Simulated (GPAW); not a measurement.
Records of electronic-structure calculations.

## How the form of the self-energy moves the gap of Diamond (Fd-3m, 2 atoms a cell)

Symmetry: Fd-3m, No. 227, cubic system. Conventional cell: a = 3.567 Å, b = 3.567 Å, c = 3.567 Å, α = 90.00°, β = 90.00°, γ = 90.00°. Nearest to C lie 4 C at 1.54 Å.

```
method                         : DFT, LDA, plane waves, PAW (and 1 further level or step)
program                        : GPAW 26.7.0
settings of one run            : cutoff 600 eV, GPAW PAW setups 1.2.1 data release, 8×8×8 k-mesh, nbands 69
cost                           : 3 runs, 3.3 min in all on 12 MPI ranks of Arm Neoverse V1, shared host (the runs of this entry)
notes                          : The cell and positions come from the Crystallography Open Database and are kept as given unless a step says otherwise. Bands and cutoff are finite, so the gap is not at the basis limit. The miss can reach some tenths of an eV and take either sign; the mesh is an error of its own.
G0W0, Godby-Needs plasmon pole : 5.377 eV
G0W0 with rALDA vertex         : 5.284 eV
known limits                   : not at the basis limit
```

G0W0 with rALDA vertex: −0.094 eV against G0W0, Godby-Needs plasmon pole, at other bands or cutoff, so not like for like. With the rALDA kernel as a vertex the gap is 5.28 eV (in the polarisability), 5.51 eV (in the self-energy) and 5.41 eV (in both), against 5.38 eV without.

[Paths, hosts, dates, memory and timing lines, banners, echoed tables and standing remarks are left out of the program output.]

[Logs are printed without paths, hosts, clocks, repeated set-up lines and the standing remarks that a program may print on its own settings, such as how far it seeks lower states.]

[Runs of the session that timed out or met a known fault of the program may be left out.]

[Hosts, paths, dates, database ids (printed as entryN), source tags and the programs' standing remarks are cut or masked in the printed files.]
